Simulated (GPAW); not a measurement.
Records of electronic-structure calculations.

```json
{"subject": "Dielectric function and optical constants of AlAs", "lattice_ang": [[0.0, 2.8304, 2.8304], [2.8304, -0.0, 2.8304], [2.8304, 2.8304, -0.0]], "atoms": [["As", 0.75, 0.75, 0.75], ["Al", 0.0, 0.0, 0.0]], "method": "DFT, LDA, plane-wave PAW (GPAW data sets), scalar-relativistic, RPA, optical limit (and 2 further levels or steps)", "program": "GPAW 26.7.0", "settings_of_one_run": "response mesh 12×12×12, line width 0.1 eV, local field cutoff 80 eV, cutoff 500 eV, RPA kernel", "cost": "3 runs, 58 s in all on 1 thread of Arm Neoverse V2, shared host (the runs of this entry)", "notes": "Excitons and phonon-assisted transitions are missing; LDA gaps are as a rule too small, which pulls the onset down and ε∞ up. Distinct maxima of Im ε, read by a parabola through the highest points, lie at 2.95 eV (9.2), 4.16 eV (30), 4.79 eV (18) and 6.25 eV (7.3).", "results": {"electronic_dielectric_constant_eps_infinity_mean_over_x_y_and_z_by_symmetry_where_fewer_were_run_rpa": "8.96", "main_peak_of_im_epsilon_first_axis": "4.16 eV", "centre_of_weight_of_the_strongest_loss_peak_in_the_window_first_axis": "15.6 eV"}}
```

[Machine, clock and banner lines and Python warnings are left out of the logs.]

[Logs are printed without paths, hosts, clocks, repeated set-up lines and the standing remarks that a program may print on its own settings, such as how far it seeks lower states.]

[Hosts, paths, dates, database ids (printed as entryN), source tags and the programs' standing remarks are cut or masked in the printed files.]
